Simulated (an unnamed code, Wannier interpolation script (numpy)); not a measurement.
# Strain and the Hall conductivities of ZrCu, part 2 of 2

Aim: follow the Hall conductivities of ZrCu as the cell is strained.

unnamed code; LDA, plane waves, spinors with spin–orbit coupling; Wannier interpolation.

So far, spin Hall conductivity: step 4 (interpolation on dense meshes) 150; step 7 (Berry-phase sums) 121.

### 8. Self-consistent run, the unnamed code

Level of this step: LDA plane-wave DFT on spinors with spin-orbit coupling, PAW potentials (unnamed code).

The cell is changed (volume strain -0.060, counted from the unstrained cell), and the chain is run anew.

The cell differs from the one that the last finished run ended in (a 3.316 → 3.186 Å, b 3.316 → 3.186 Å, c 3.316 → 3.186 Å).

File input.yaml:

```yaml
crystal:
  lattice:
    - [3.18626472, 0.0, 0.0]
    - [0.0, 3.18626472, 0.0]
    - [0.0, 0.0, 3.18626472]
  atoms:
    - { symbol: Zr, position: [0.5, 0.5, 0.5] }
    - { symbol: Cu, position: [0.0, 0.0, 0.0] }
kpoints:
  mp_grid: { grid: [7, 7, 7] }
  band_path:
    path:
      - [0.0, 0.0, 0.0]
      - [0.0, 0.5, 0.0]
      - [0.5, 0.5, 0.0]
      - [0.0, 0.0, 0.0]
      - [0.5, 0.5, 0.5]
      - [0.0, 0.5, 0.0]
    npoints: 15
scf:
  occupations: { method: fermi_dirac, width: 0.05 }
  n_extra_bands: 23
  max_iter: 120
hamiltonian:
  xc: lda
magnetization:
  noncollinear: true
  spin_orbit: true
output:
  write_bands: true
  eigenvalues: true
checkpoint:
  write: ck
```

On the command line:

```bash
$ dft run input.yaml --threads 4 --pin off --max-ram 9216MiB --backend cpu --events-out ev --progress --plain --runs-dir out
```

Numbers of over 12 decimals in the logs are rounded to 6 here.

Output:

```text
[...]
Crystal: 2 atoms, lattice volume = 32.348 Å³
Basis set: ecut = 420 eV, 619 PW (Γ)
Bands: 54, of which v1, the nominal top of the filled ones, is band 31 counted from 1 (30 counted from 0)
Symmetry: 48 space group operations + 48 with time reversal
[...]
k-points: 20 of 343
Projection manifold: j_resolved (fully-relativistic pseudo-atomic orbitals)
[...]
k-point 0: bands = [... 27 lower, 12.9738, 16.0157, 16.0157, 16.0157, 16.0157, 20.3471, 20.3471, 20.3471, ... 19 higher]
  k-point 1: bands = [... 27 lower, 12.9782, 15.9215, 15.9215, 16.0911, 16.0911, 19.3127, 19.3127, 19.4087, ... 19 higher]
  k-point 2: bands = [... 27 lower, 13.0088, 15.6739, 15.6739, 15.7475, 15.7475, 17.9853, 17.9853, 18.0732, ... 19 higher]
  k-point 19: bands = [... 27 lower, 13.3365, 13.9863, 13.9863, 14.0219, 14.0219, 19.5581, 19.5581, 20.8541, ... 19 higher]
[key lines of the parts left out:]
SCF converged after 12 iterations
Magnetization: |M| = 0.0000 μB,  M = (+0.0000, +0.0000, +0.0000) μB
Free energy (F): -10634.580082 eV
Fermi energy:    16.097246 eV
```

Wall time 4.5 s (4 threads of Intel Xeon Platinum 8488C (Sapphire Rapids), shared host); peak memory 0.57 GiB; 16 s of CPU time.

Numbers from this step:

```yaml
fermi_energy: 16.10 eV
```

The run, held to time reversal, converged; its Fermi energy lies at 16.10 eV on this program's zero.

### 9. Wannier functions

The Wannier step is made anew for this run.

Trial orbitals: Zr 5s, Zr 5p, Zr 4d, Cu 4s, Cu 4p and Cu 3d (36 spinor functions). The windows are counted from the Fermi energy of the run before: outer to 38.9 eV above it, frozen to 3.0 eV.

input.yaml, the sections that differ from step 8:

```yaml
kpoints:
  mp_grid: { grid: [7, 7, 7] }
checkpoint:
  read: ck
output:
  wannier:
    kmesh: [4, 4, 4]
    projections:
      - { species: Zr, l: s, shell: 5 }
      - { species: Zr, l: p, shell: 5 }
      - { species: Zr, l: d, shell: 4 }
      - { species: Cu, l: s, shell: 4 }
      - { species: Cu, l: p, shell: 4 }
      - { species: Cu, l: d, shell: 3 }
    seedname: w
    disentanglement: { window: [8.48, 55.0], frozen_window: [8.48, 19.1] }
# crystal, scf, hamiltonian, magnetization: as in step 8
```

Output:

```text
[...]
Crystal: 2 atoms, lattice volume = 32.348 Å³
Basis set: ecut = 420 eV, 619 PW (Γ)
Bands: 54, of which v1, the nominal top of the filled ones, is band 31 counted from 1 (30 counted from 0)
Symmetry: 48 space group operations + 48 with time reversal
[...]
k-points: 20 of 343
Projection manifold: j_resolved (fully-relativistic pseudo-atomic orbitals)
[...]
k-point 0: bands = [... 27 lower, 12.9738, 16.0158, 16.0158, 16.0158, 16.0158, 20.3471, 20.3471, 20.3471, ... 19 higher]
  k-point 1: bands = [... 27 lower, 12.9782, 15.9215, 15.9215, 16.0911, 16.0911, 19.3127, 19.3127, 19.4087, ... 19 higher]
  k-point 2: bands = [... 27 lower, 13.0088, 15.6739, 15.6739, 15.7475, 15.7475, 17.9853, 17.9853, 18.0732, ... 19 higher]
  k-point 19: bands = [... 27 lower, 13.3365, 13.9863, 13.9863, 14.0219, 14.0219, 19.5581, 19.5581, 20.8541, ... 19 higher]
[key lines of the parts left out:]
SCF converged after 3 iterations
Magnetization: |M| = 0.0000 μB,  M = (+0.0000, +0.0000, +0.0000) μB
Free energy (F): -10634.580082 eV
Fermi energy:    16.097250 eV
```

It took 9 s on 4 threads; peak memory 0.77 GiB; 28 s of CPU time.

The run warns that some states missed the solver's threshold; the test on the path below shows whether that reached the model.

The run wrote the overlaps, projections and energies for the next step.

### 10. Sums over the zone

The script again builds its own model from the overlaps and sums it.

File berry.in:

```
seed = w
model = projections
fermi_energy = 16.09725
temperature = 300
threads = 4
electrons = 15
meshes = 24 24 24  52 52 52  80 80 80
reduce_mesh = true
outer_window = 8.48 54.07
frozen_window = 8.48 19.10
subspace_iterations = 15
spread_steps = 150
start = atomic
l_leaves_out = 2 5  # p shells of the metals
broadening = 0.1
bands_file = bands.tsv
path = 0 0 0  0 0.5 0  0.5 0.5 0  0 0 0  0.5 0.5 0.5  0 0.5 0
check_window = 1.5
```

On the command line:

```bash
$ python berry.py berry.in
```

Output:

```text
Wannier interpolation of Berry-phase quantities

 bands 86, functions 36, k-points 64 (4 4 4), neighbours 6
 states in the outer window: 64 to 68; frozen: 16 to 22
 subspace: Omega_I = 28.1195 A^2 after 15 iterations; least singular value of the projections 5.73e-02; spread descent 40 steps; share on the trial orbitals 0.9892
 total spread 44.8770 A^2
   n      centre (A)                     spread (A^2)
   1    1.5931    1.5931    1.5931     1.6958
   2    1.5931    1.5931    1.5931     1.6958
   3    1.5931    1.5931    1.5931     2.1888
   4    1.5931    1.5931    1.5931     2.1888
   5    1.5931    1.5931    1.5931     2.1891
   6    1.5931    1.5931    1.5931     2.1891
[...]
sums are averaged over 96 operations of the point group (48 with time reversal)
 Fermi level of the model for 15 electrons at 300 K: 16.1420 eV (+45 meV from the typed one)

 bands on the path within 1.5 eV of the Fermi level: miss against the run's own, r.m.s. 30.9 meV, largest 118 meV (660 levels)
 model ready after 8 s

 anomalous Hall conductivity at the Fermi level (S/cm)
   mesh            T = 0: yz          zx          xy    |  T: yz          zx          xy       seconds   points summed
   24   24   24          0.0         0.0         0.0  |         0.0         0.0         0.0       9.5     13824
   52   52   52          0.0         0.0         0.0  |         0.0         0.0         0.0       3.9      5376
   80   80   80          0.0         0.0         0.0  |         0.0         0.0         0.0      12.5     18304
 mesh 24 24 24: spin Hall z:xy x:yz y:zx     176.9     176.9     176.9; orbital    3856.3    3856.3    3856.3; Nernst   0.000   0.000   0.000
 mesh 52 52 52: spin Hall z:xy x:yz y:zx     178.7     178.7     178.7; orbital    3865.1    3865.1    3865.1; Nernst   0.000   0.000   0.000
 mesh 80 80 80: spin Hall z:xy x:yz y:zx     181.2     181.2     181.2; orbital    3868.0    3868.0    3868.0; Nernst   0.000   0.000   0.000
 largest part removed by the averaging on the shifted mesh 24 24 24 (noise of model and mesh): ahc 0, shc 18, ohc 30

 at the Fermi level, T = 300 K: states below 15.000, density of states 2.826 /eV a cell
[...]
plasma energies xx yy zz (eV):    5.524    5.524    5.524
[...]
spin Hall conductivity ((hbar/e) S/cm); rows current, columns field
   x         0.0        0.0        0.0
             0.0        0.0      181.2
             0.0     -181.2        0.0
   y         0.0        0.0     -181.2
             0.0        0.0        0.0
           181.2        0.0        0.0
   z         0.0      181.2        0.0
          -181.2        0.0        0.0
             0.0        0.0        0.0
 orbital (atom-centred) Hall conductivity ((hbar/e) S/cm); rows current, columns field
   x         0.0        0.0        0.0
             0.0        0.0     3868.0
             0.0    -3868.0        0.0
   y         0.0        0.0    -3868.0
             0.0        0.0        0.0
          3868.0        0.0        0.0
   z         0.0     3868.0        0.0
         -3868.0        0.0        0.0
             0.0        0.0        0.0
[...]
done after 34 s
```

Wall time 34 s (4 threads); peak memory 0.33 GiB.

Counting electrons on the dense mesh moves the Fermi energy by +45 meV from the typed one; the mesh and smearing of the self-consistent run and the miss of the model all enter. All sums of the script use the moved value.

The model follows the run's bands within 1.5 eV of the Fermi energy to 31 meV r.m.s. and 118 meV at worst, inside the 50 and 400 meV that were set as limits.

On the meshes from coarse to fine the spin Hall component z:xy at 300 K reads 177, 179 and 181 (hbar/e) S/cm. The last step changes it by about 1 %, so at the Fermi energy the sum has settled for this model.

### 11. The runs together

```csv
run,spin Hall conductivity ((hbar/e) S/cm),"miss along the path near the Fermi energy, r.m.s. (eV)",core-minutes
unstrained,150,0.0304,3.0
volume strain +0.060,121,0.0292,3.0
volume strain -0.060,181,0.0309,3.2
```

The runs together, line z:xy. The spin Hall conductivity, z:xy by shift of the Fermi energy, zero at the neutral filling; values in (hbar/e) S/cm:

```csv
shift of the Fermi energy (eV),unstrained,volume strain +0.060,volume strain -0.060
-1.50,173,154,185
-1.40,175,158,187
-1.30,177,161,190
-1.20,179,163,194
-1.10,182,166,197
-1.00,185,169,202
-0.90,189,174,208
-0.80,193,178,214
-0.65,198,181,216
-0.55,195,179,214
-0.45,188,174,204
-0.35,174,163,194
-0.25,164,145,188
-0.15,158,132,183
-0.05,151,124,182
0.00,150,121,181
0.05,150,118,182
0.15,74.3,53.3,103
0.25,-39.7,-40.2,-42
0.35,-184,-217,-164
0.45,-197,-236,-153
0.55,-188,-197,-168
0.65,-177,-215,-166
0.80,-177,-115,-177
0.90,-95.6,-94.8,-158
1.00,-146,-201,-114
1.10,-254,-281,-205
1.20,-276,-302,-264
1.30,-298,-388,-274
1.40,-409,-643,-300
1.50,-675,-649,-421
```

The three components z:xy, x:yz and y:zx, in (ħ/e) S/cm:

```csv
run,z:xy,x:yz,y:zx
unstrained,150,150,150
volume strain +0.060,121,121,121
volume strain -0.060,181,181,181
```

### 12. What came out

| Property | Result |
| --- | --- |
| spin Hall conductivity z:xy, unstrained | 150 (hbar/e) S/cm |
| spin Hall conductivity z:xy, volume strain +0.060 | 121 (hbar/e) S/cm |
| spin Hall conductivity z:xy, volume strain -0.060 | 181 (hbar/e) S/cm |

What this shows: The three components, equal by symmetry, span 121 to 181 (ħ/e) S/cm over the 3 runs whose values stand. Atoms moved with the cell and were not relaxed. Only the intrinsic part is computed; wherever there are carriers, scattering adds side-jump and skew parts of either sign. The cell comes from a database of computed structures and need not be a phase that has been made.

[Logs and program files are shortened in this print: banners, set-up blocks, solver, clock and traceback lines can be left out without a mark of their own.]

[Logs are printed without paths, hosts, clocks, repeated set-up lines and the standing remarks that a program may print on its own settings, such as how far it seeks lower states.]

[Hosts, paths, dates, database ids (printed as entryN), source tags and the programs' standing remarks are cut or masked in the printed files.]

[Where a cell is said to come from a database of computed structures, the database is the Materials Project.]

[Lattice constants of own cells that a recipe calls measured were typed without a cited source.]
